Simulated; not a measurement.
**How well the gap of WO3 (P6/mmm) can be computed**

Wanted: the gap of WO3 (P6/mmm) by functionals, hybrids and G0W0, carried to the basis limit, with what remains uncertain.

Program: an electronic-structure code. Level of theory: density functionals, hybrids, G0W0, plane waves, PAW. Results are calculated unless marked as measured.

## Step 1: The starting structure

The structure is hexagonal, space group P6/mmm (No. 191). Conventional cell: a = 7.298 Å, b = 7.298 Å, c = 3.899 Å, α = 90.00°, β = 90.00°, γ = 120.00°. Nearest to W lie 6 O at 1.89 to 1.95 Å. Nearest to O lie 2 W at 1.95 Å. Nearest to O lie 2 W at 1.89 Å. Farther neighbours and most contacts between anions are not listed.

The cell and positions come from the Crystallography Open Database and are kept as given unless a step says otherwise. Spin-orbit coupling is left out unless a step names it. The default PAW set here is soft_2. Its files were made with PBE.

## Step 2: LDA bands

Levels along a band path, at the cheap level, show where the edges lie and whether the meshes to come will hold them.

This step: DFT, LDA, plane waves, PAW.

Input file input.yaml:

```yaml
crystal:
  lattice:
    - [7.298, 0.0, 0.0]
    - [-3.649, 6.3202533968, 0.0]
    - [0.0, 0.0, 3.899]
  atoms:
    - { symbol: W, position: [0.5, 0.0, 0.0] }
    - { symbol: W, position: [0.5, 0.5, 0.0] }
    - { symbol: W, position: [0.0, 0.5, 0.0] }
    - { symbol: O, position: [0.5, 0.0, 0.5] }
    - { symbol: O, position: [0.5, 0.5, 0.5] }
    - { symbol: O, position: [0.0, 0.5, 0.5] }
    - { symbol: O, position: [0.212, 0.424, 0.0] }
    - { symbol: O, position: [0.788, 0.212, 0.0] }
    - { symbol: O, position: [0.576, 0.788, 0.0] }
    - { symbol: O, position: [0.788, 0.576, 0.0] }
    - { symbol: O, position: [0.212, 0.788, 0.0] }
    - { symbol: O, position: [0.424, 0.212, 0.0] }
kpoints:
  mp_grid: { grid: [6, 6, 6] }
  band_path:
    path:
      - [[0.0, 0.0, 0.0], [0.5, 0.0, 0.0], [0.33333333, 0.33333333, 0.0], [0.0, 0.0, 0.0], [0.0, 0.0, 0.5], [0.5, 0.0, 0.5], [0.33333333, 0.33333333, 0.5], [0.0, 0.0, 0.5]]
      - [[0.5, 0.0, 0.5], [0.5, 0.0, 0.0]]
      - [[0.33333333, 0.33333333, 0.5], [0.33333333, 0.33333333, 0.0]]
    npoints: 10
hamiltonian:
  xc: lda
scf:
  occupations: { method: fermi_dirac, width: 0.02 }
  n_extra_bands: 8
output:
  eigenvalues: true
```

Run with:

```bash
$ dft run input.yaml --threads 16 --pin off --max-ram 82944MiB --backend cuda --events-out ev --progress --plain --runs-dir out --devices 1 --max-vram 78GiB
```

Numbers of over 12 decimals in the logs are rounded to 6 here.

Log:

```text
scf.n_extra_bands = 8 over 48 filled bands (N_el = 96.0): the run solves 56 bands
GPUs: using 1 of 1 available (devices: 1).
Engine: dft, aarch64-unknown-linux-gnu
Pseudopotentials: kind: paw
Pseudopotential: W, paw, valence charge 14, recommended cutoff 420 eV (normal), W.paw
Pseudopotential: O, paw, valence charge 6, recommended cutoff 420 eV (normal), O.paw
Functional definition: SPW92
  exchange = slater_x
  correlation = pw_c
device memory: the entry about to start is reckoned to put 3.5 GiB on a device that reports 149.6 GiB free (of which the cap on the GPU budget leaves the run 78.0 GiB)
GPU FFT provider: cuFFT
GPU libraries: cuBLAS 13.8.1, cuFFT 12.4.0, cuSOLVER 12.3.2
GPU matrix products: emulated (plane waves: as basis.precision tells), large ones in fixed point in workspaces of 1.00 GiB
Crystal: 12 atoms, lattice volume = 179.842 Å³
Basis set: ecut = 420 eV, 3493 PW (Γ)
Bands: 56, of which v1, the nominal top of the filled ones, is band 48 counted from 1 (47 counted from 0)
Symmetry: 24 space group operations
Space group: P6/mmm (ITA 191), of the structure as read, at distance tolerance 5.6e-5 Å
k-points: 28 of 216
Non-local potential: W, projectors of the file, l = 0: 3, l = 1: 2, l = 2: 2, l = 3: 1
Non-local potential: O, projectors of the file, l = 0: 2, l = 1: 2, l = 2: 1
PAW form: soft (Blöchl's): semilocal exchange-correlation on the pseudo side does not see the compensation charge
PAW frozen core: W, regenerated for the run's functional, and the local potential with it (the file was generated under x = pbe(κ = 0.804, μ = 0.219515), c = pbe(β = 0.066725))
PAW frozen core: O, regenerated for the run's functional, and the local potential with it (the file was generated under x = pbe(κ = 0.804, μ = 0.219515), c = pbe(β = 0.066725))
PAW one-centre angular grid: W, 590 points (default); XC on 64 Gauss nodes
PAW one-centre angular grid: O, 110 points (default); XC on 64 Gauss nodes
Initial density: superposition of atomic densities (neutral atoms: chi_scale 0, normalization atom), corrected by the library's trained network
Initial wavefunctions: pseudopotential atomic-orbital guess
GPU buffer pool allocated for 67500 grid points (all kernels)
GPU transforms: local potential and band sums: pruned to the plane-wave sphere, on 50×50×27
Functional: x = slater, c = lda
SCF iter   1: F=—  HF=-35389.709787 eV  |F-HF|=—  |Δ(HF+E_count)|=         —  Δρ=2.05e-2  dr2=7.61e-1  ethr=1.77e-3  ⟨swp⟩=6.6  Hψ=6024  notcnv=0
preconditioner: auto → Resta (q_TF=auto, 2.457 Å⁻¹)  ε∞=6.7  [insulator: Δε(μ)=0.172 eV  Ē_g=9.801 eV  σ=0.020 eV  W_gap=0.96  n_scr=44 (ndim 8)  ℏωp=23.5 eV  f_vac=0.258  D(μ)=0.04/eV (n_scr^D=0)  ε∞_Penn≈6.7  vacuum switching on, ρ_ref=7.0e-3 e/Å³]
SCF iter   2: F=—  HF=-35389.580640 eV  |F-HF|=—  |Δ(HF+E_count)|=   1.29e-1  Δρ=8.78e-3  dr2=1.11e-1  ethr=7.92e-4  ⟨swp⟩=2.1  Hψ=2820  notcnv=0
SCF iter   3: F=—  HF=-35389.559008 eV  |F-HF|=—  |Δ(HF+E_count)|=   2.16e-2  Δρ=2.29e-3  dr2=5.78e-3  ethr=1.16e-4  ⟨swp⟩=2.1  Hψ=2588  notcnv=0
SCF iter   4: F=—  HF=-35389.558152 eV  |F-HF|=—  |Δ(HF+E_count)|=   8.56e-4  Δρ=9.86e-4  dr2=1.60e-3  ethr=6.02e-6  ⟨swp⟩=2.4  Hψ=2794  notcnv=0
SCF iter   5: F=—  HF=-35389.558106 eV  |F-HF|=—  |Δ(HF+E_count)|=   4.59e-5  Δρ=2.80e-4  dr2=1.59e-4  ethr=1.67e-6  ⟨swp⟩=2.0  Hψ=2324  notcnv=0
SCF iter   6: F=—  HF=-35389.557477 eV  |F-HF|=—  |Δ(HF+E_count)|=   6.29e-4  Δρ=1.29e-4  dr2=4.25e-5  ethr=1.66e-7  ⟨swp⟩=2.0  Hψ=2453  notcnv=0
SCF iter   7: F=—  HF=-35389.557590 eV  |F-HF|=—  |Δ(HF+E_count)|=   1.13e-4  Δρ=5.59e-5  dr2=7.25e-6  ethr=4.43e-8  ⟨swp⟩=1.5  Hψ=1634  notcnv=0
SCF iter   8: F=-35389.557590 eV  HF=-35389.557590 eV  |F-HF|=3.17e-8  |Δ(HF+E_count)|=   4.15e-7  Δρ=5.47e-6  dr2=6.37e-8  ethr=1.04e-10  ⟨swp⟩=2.3  Hψ=4828  notcnv=0
SCF 1 converged in 8 iterations: F = -35389.557590 eV  dr2 = 6.37e-8
[...]
device memory: the entry about to start is reckoned to put 9.6 GiB on a device that reports 149.6 GiB free (of which the cap on the GPU budget leaves the run 78.0 GiB)
NSCF: frozen V_eff on 93 k-points, pencils in batches of 32, up to order 248
SCF converged after 8 iterations
Free energy (F): -35389.557590 eV
Harris-Foulkes:  -35389.557590 eV  (|F-HF|=3.17e-8)
Internal energy: -35389.557590 eV  (E = F + TS)
E sigma→0 (E₀):  -35389.557590 eV
Entropy (-TS):   -0.000000 eV (-0.000 meV/atom)
Fermi energy:    4.897176 eV
--- Per-component energies (eV) ---
  E_band       = -1188.130240
  E_kinetic    = 2897.584816
  E_local      = -10065.970740  (includes V_loc(G=0)·N_el)
  E_nonlocal   = 457.257160
  E_hartree    = 3888.934115
  E_xc         = -1435.003801
  E_vxc        = -1539.134660  (∫ρ·V_xc dr)
  E_paw        = -26248.697110  (= ΣΔE_a)
  E_vpaw       = -715.766387  (= ΣTr[D̂ρ^β])
  E_aug_tail   = 0.022445  (compensation charges beyond the density's cutoff)
  E_ewald      = -4885.406227
  E_core_change = 1.721752  (= ΣΔE_core)
  E_smearing   = -0.000000  (= −TS)
  E_closure    = 0.000000  (closes the sum)
  Σ components = -35389.557590   (vs F -35389.557590, Δ=0.00e0)
--- Band table (eV; the first three rows and the last of 28) ---
  k-point 0: bands = [... 44 lower, 3.5385, 3.6890, 3.7336, 3.7336, 5.1357, 5.2543, 5.2543, 7.0086, ... 4 higher]
  k-point 1: bands = [... 44 lower, 3.3264, 3.5688, 3.5998, 3.5998, 6.2389, 6.3216, 6.3216, 7.0174, ... 4 higher]
  k-point 2: bands = [... 44 lower, 3.3280, 4.2831, 4.3594, 4.3594, 7.0309, 7.0309, 7.6987, 7.7583, ... 4 higher]
  k-point 27: bands = [... 44 lower, 3.7857, 4.3152, 4.4049, 4.4049, 7.0880, 8.5836, 8.5836, 8.6098, ... 4 higher]
```

It took 1.6 s on 1 × NVIDIA GB200 (shared by 2 runs) with 16 threads of Arm Neoverse V2, shared host; peak memory 1.1 GiB; 2.6 s of CPU time.

This step gave:

```
filled bands         : 48
gap                  : 0.5146 eV
valence top at       : A
conduction bottom at : Γ
least direct gap     : 1.402 eV
```

The gap is indirect, with the least direct gap 0.89 eV higher.

The electronic bands at the labelled points (eV, zero at the top of the highest nominally filled band):

| point | band 45 | band 46 | band 47 | band 48 | band 49 | band 50 | band 51 | band 52 |
| --- | --- | --- | --- | --- | --- | --- | --- | --- |
| Γ | -1.08 | -0.93 | -0.89 | -0.89 | 0.51 | 0.63 | 0.63 | 2.39 |
| halfway | -1.16 | -1.01 | -1.01 | -0.90 | 0.59 | 1.34 | 1.35 | 2.58 |
| M | -1.17 | -0.91 | -0.87 | -0.82 | 0.59 | 2.52 | 2.59 | 2.60 |
| halfway | -1.22 | -1.09 | -0.94 | -0.73 | 0.97 | 2.12 | 2.26 | 2.50 |
| K | -1.31 | -1.08 | -1.08 | -0.67 | 1.69 | 1.69 | 1.89 | 2.41 |
| halfway | -1.24 | -1.06 | -1.04 | -0.88 | 0.92 | 1.03 | 1.76 | 2.56 |
| Γ | -1.08 | -0.93 | -0.89 | -0.89 | 0.51 | 0.63 | 0.63 | 2.39 |
| halfway | -1.30 | -0.66 | -0.59 | -0.59 | 2.39 | 2.40 | 2.40 | 2.46 |
| A | -1.29 | -0.08 | 0.00 | 0.00 | 2.42 | 2.42 | 3.73 | 3.78 |
| halfway | -1.16 | -0.18 | -0.11 | -0.02 | 2.60 | 2.85 | 3.76 | 3.89 |
| L | -0.59 | -0.54 | -0.44 | -0.03 | 2.63 | 3.51 | 3.76 | 4.14 |
| halfway | -0.69 | -0.44 | -0.33 | -0.08 | 2.54 | 3.68 | 3.82 | 4.10 |
| H | -0.84 | -0.31 | -0.22 | -0.22 | 2.47 | 3.96 | 3.96 | 3.99 |
| halfway | -1.05 | -0.25 | -0.08 | -0.06 | 2.59 | 3.00 | 3.80 | 3.85 |
| A | -1.29 | -0.08 | 0.00 | 0.00 | 2.42 | 2.42 | 3.73 | 3.78 |
| jump to L | -0.59 | -0.54 | -0.44 | -0.03 | 2.63 | 3.51 | 3.76 | 4.14 |
| halfway | -0.77 | -0.67 | -0.64 | -0.64 | 2.44 | 2.62 | 3.23 | 3.34 |
| M | -1.17 | -0.91 | -0.87 | -0.82 | 0.59 | 2.52 | 2.59 | 2.60 |
| jump to H | -0.84 | -0.31 | -0.22 | -0.22 | 2.47 | 3.96 | 3.96 | 3.99 |
| halfway | -0.70 | -0.68 | -0.63 | -0.63 | 2.44 | 2.78 | 2.78 | 2.97 |
| K | -1.31 | -1.08 | -1.08 | -0.67 | 1.69 | 1.69 | 1.89 | 2.41 |

## Step 3: LDA+SOC

The many-body steps leave out spin-orbit coupling, so its effect is taken from a two-component run, with twice the bands.

This step: DFT, LDA with spin-orbit coupling, plane waves, PAW.

input.yaml, the sections that differ from step 2:

```yaml
kpoints:
  mp_grid: { grid: [6, 6, 6] }
  band_path:
    path:
      - [0.0, 0.0, 0.0]
      - [0.5, 0.0, 0.0]
      - [0.33333333, 0.33333333, 0.0]
      - [0.0, 0.0, 0.5]
      - [0.5, 0.0, 0.5]
      - [0.33333333, 0.33333333, 0.5]
    npoints: 1
scf:
  occupations: { method: fermi_dirac, width: 0.02 }
  n_extra_bands: 16
magnetization:
  noncollinear: true
  spin_orbit: true
# crystal, hamiltonian, output: as in step 2
```

Log:

```text
[...]
GPUs: using 1 of 1 available (devices: 1).
[...]
non-collinear run that drives no moment, with spin-orbit: no starting moment large enough to seed its density (crystal.atoms[].spin), no starting occupations that ask for one, no magnetisation constraint and no magnetic field, so the semilocal B_xc is pinned to zero
concurrent solve slots: 14 of 16 are kept, ahead of what memory takes: no pass of the eigensolver takes more rounds on 14
[...]
SCF 1 converged in 11 iterations: F = -35460.452821 eV  dr2 = 1.26e-8
[...]
SCF converged after 11 iterations
[...]
E_vpaw       = -711.520674  (= ΣTr[D̂ρ^β])
  E_aug_tail   = 0.022508  (compensation charges beyond the density's cutoff)
  E_ewald      = -4885.406227
  E_core_change = 1.751022  (= ΣΔE_core)
  E_smearing   = -0.000000  (= −TS)
  E_closure    = 0.000000  (closes the sum)
  Σ components = -35460.452821   (vs F -35460.452821, Δ=0.00e0)
--- Band table (eV; the first three rows and the last of 28) ---
[...]
```

The job ended after 2.1 s (1 × NVIDIA GB200 (shared by 2 runs) with 16 threads; peak memory 1.3 GiB).

This step gave:

* gap: 0.4667 eV
* valence top at: A
* conduction bottom at: Γ
* least direct gap: 1.332 eV

The gap stands −0.05 eV against LDA.

## Step 4: HSE06

The screened hybrid is the usual rung above semilocal functionals: a quarter of exact exchange, cut off beyond a few ångström.

This step: DFT, HSE06, plane waves, PAW.

Edit input.yaml of step 3 so:

```diff
@@ -19,3 +19,3 @@
 kpoints:
-  mp_grid: { grid: [6, 6, 6] }
+  mp_grid: { grid: [3, 3, 4] }
   band_path:
@@ -30,9 +30,6 @@
 hamiltonian:
-  xc: lda
+  xc: hse06
 scf:
-  occupations: { method: fermi_dirac, width: 0.02 }
-  n_extra_bands: 16
-magnetization:
-  noncollinear: true
-  spin_orbit: true
+  occupations: { method: fixed }
+  n_extra_bands: 8
 output:
```

Log:

```text
[...]
GPUs: using 1 of 1 available (devices: 1).
[...]
davidson cushion auto → on  (no smearing: the cushion is to keep the highest requested band from converging to the state above it; pin scf.eigensolver.cushion to override)
[...]
Crystal: 12 atoms, lattice volume = 179.842 Å³
Basis set: ecut = 420 eV, 3493 PW (Γ)
Bands: 56, of which v1, the nominal top of the filled ones, is band 48 counted from 1 (47 counted from 0)
[...]
E sigma→0 (E₀):  -36263.792489 eV
Fermi energy:    3.929368 eV
[...]
--- Band table (eV; the first three rows and the last of 9) ---
  k-point 0: bands = [... 44 lower, 2.8204, 2.9718, 3.0143, 3.0143, 5.5834, 5.7105, 5.7105, 7.5111, ... 4 higher]
  k-point 1: bands = [... 44 lower, 2.5326, 3.2457, 3.3103, 3.3103, 7.5291, 7.5291, 7.5310, 7.6118, ... 4 higher]
  k-point 2: bands = [... 44 lower, 2.5412, 3.8484, 3.9294, 3.9294, 7.5441, 7.5441, 9.0467, 9.1031, ... 4 higher]
  k-point 8: bands = [... 44 lower, 3.0497, 3.6053, 3.7000, 3.7000, 7.6491, 9.3287, 9.3287, 9.3424, ... 4 higher]
[key lines of the parts left out:]
Free energy (F): -36263.792489 eV
```

It took 7.8 s on 1 × NVIDIA GB200 (shared by 2 runs) with 16 threads; peak memory 1.5 GiB.

This step gave:

- gap: 1.654 eV
- valence top at: A
- conduction bottom at: Γ
- least direct gap: 2.569 eV

The gap stands +1.14 eV against LDA.

## Step 5: HSE06+SOC

This step: DFT, HSE06 with spin-orbit coupling, plane waves, PAW.

Edit input.yaml of step 4 so:

```diff
@@ -32,4 +32,7 @@
 scf:
-  occupations: { method: fixed }
-  n_extra_bands: 8
+  occupations: { method: fermi_dirac, width: 0.02 }
+  n_extra_bands: 16
+magnetization:
+  noncollinear: true
+  spin_orbit: true
 output:
```

Log:

```text
[...]
GPUs: using 1 of 1 available (devices: 1).
[...]
Crystal: 12 atoms, lattice volume = 179.842 Å³
Basis set: ecut = 420 eV, 3493 PW (Γ)
Bands: 112, of which v1, the nominal top of the filled ones, is band 96 counted from 1 (95 counted from 0)
Symmetry: 24 space group operations + 24 with time reversal
[...]
k-points: 9 of 36
Projection manifold: j_resolved (fully-relativistic pseudo-atomic orbitals)
[...]
Projection manifold: j_resolved (fully-relativistic pseudo-atomic orbitals)
[...]
hybrid outer 1: dexx = +5.723e-2 eV, tail = 1.74e-4 eV
[...]
SCF 3 converged in 5 iterations: F = -36282.053295 eV  dr2 = 3.47e-8
[...]
E_aug_tail   = 0.021838  (compensation charges beyond the density's cutoff)
  E_ewald      = -4885.406227
  E_core_change = -8.982977  (= ΣΔE_core)
  E_smearing   = -0.000000  (= −TS)
  E_closure    = 0.000000  (closes the sum)
  Σ components = -36282.053295   (vs F -36282.053295, Δ=0.00e0)
--- Band table (eV; the first three rows and the last of 9) ---
[...]
```

Elapsed: 21 s, on 1 × NVIDIA GB200 (shared by 2 runs) with 16 threads; peak memory 2.9 GiB; 2.4 min of CPU time.

This step gave:

* gap: 1.610 eV
* valence top at: A
* conduction bottom at: Γ
* least direct gap: 2.495 eV

The gap stands −0.04 eV against HSE06.

## Step 6: G0W0, 6×6×6 mesh, 605 empty bands, screening to 130 eV, hard PAW files

Now the one-shot GW correction: screening in the RPA, then the self-energy of the levels asked for. This step takes hard PAW files.

This step: G0W0 on LDA, plane waves, PAW.

Edit input.yaml of step 5 so:

```diff
@@ -19,21 +19,13 @@
 kpoints:
-  mp_grid: { grid: [3, 3, 4] }
-  band_path:
-    path:
-      - [0.0, 0.0, 0.0]
-      - [0.5, 0.0, 0.0]
-      - [0.33333333, 0.33333333, 0.0]
-      - [0.0, 0.0, 0.5]
-      - [0.5, 0.0, 0.5]
-      - [0.33333333, 0.33333333, 0.5]
-    npoints: 1
+  mp_grid: { grid: [6, 6, 6] }
 hamiltonian:
-  xc: hse06
+  xc: lda
+  pseudopotentials: { kind: paw, source: dft }
 scf:
-  occupations: { method: fermi_dirac, width: 0.02 }
-  n_extra_bands: 16
-magnetization:
-  noncollinear: true
-  spin_orbit: true
-output:
-  eigenvalues: true
+  occupations: { method: fixed }
+gw:
+  n_empty_bands: 605
+  ecut_chi: 130.0
+  qp_bands: [v4, c4]
+  qp_kpoints: band_edges
+  screening: { model: contour_deformation }
```

Log:

```text
GPUs: using 1 of 1 available (devices: 1).
[...]
Crystal: 12 atoms, lattice volume = 179.842 Å³
Basis set: ecut = 930 eV, 11599 PW (Γ)
Bands: 83, of which v1, the nominal top of the filled ones, is band 69 counted from 1 (68 counted from 0)
Symmetry: 24 space group operations
[...]
k-points: 28 of 216
[...]
19    71      8.9730   -17.1321    -4.5577   -22.5542  0.7196     9.8649     9.8375  root
    19    72      9.7689   -17.3128    -4.8564   -22.9836  0.6842    10.6077    10.5834  root
[...]
27    70      8.4361   -16.4589    -4.3457   -21.6361  0.7339     9.2885     9.2676  root
    27    71      9.9355   -16.9328    -5.0789   -22.8207  0.6842    10.7724    10.7445  root
    27    72      9.9355   -16.9328    -5.0789   -22.8207  0.6842    10.7724    10.7445  root
    27    73      9.9634   -16.9459    -5.2382   -23.0383  0.6909    10.8518    10.8177  root
[key lines of the parts left out:]
SCF converged after 10 iterations
```

Wall time 4 min (1 × NVIDIA GB200 (shared by 2 runs) with 16 threads); peak memory 7.6 GiB.

Numbers from this step:

```yaml
bands_summed: 674
rpa_eps_infinity_on_this_mesh_eigenvalues: 7.315, 7.315, 10.93
plane_waves_in_the_screening_matrix: 607
g0w0_gap_on_the_mesh: 1.317 eV
k_of_the_valence_top: 0, 0, -0.5
k_of_the_conduction_bottom: 0, 0, 0
starting_gap_on_the_mesh: 0.5204 eV
least_direct_g0w0_gap_on_the_computed_points: 2.222 eV
```

The gap on the mesh goes from 0.52 eV to 1.32 eV, a correction of +0.80 eV. Between the two edge states, bare exchange in place of the xc potential would open the gap by 9.55 eV, and correlation takes back 8.76 eV.

(Part 1 of 2 ends here.)

[Paths, hosts, dates, memory and timing lines, banners, echoed tables and standing remarks are left out of the program output.]

[Logs are printed without paths, hosts, clocks, repeated set-up lines and the standing remarks that a program may print on its own settings, such as how far it seeks lower states.]

[Runs of the session that timed out or met a known fault of the program may be left out.]

[Cells called generated may have been cut or substituted from an entry of the Crystallography Open Database or the Materials Project.]

[Hosts, paths, dates, database ids (printed as entryN), source tags and the programs' standing remarks are cut or masked in the printed files.]
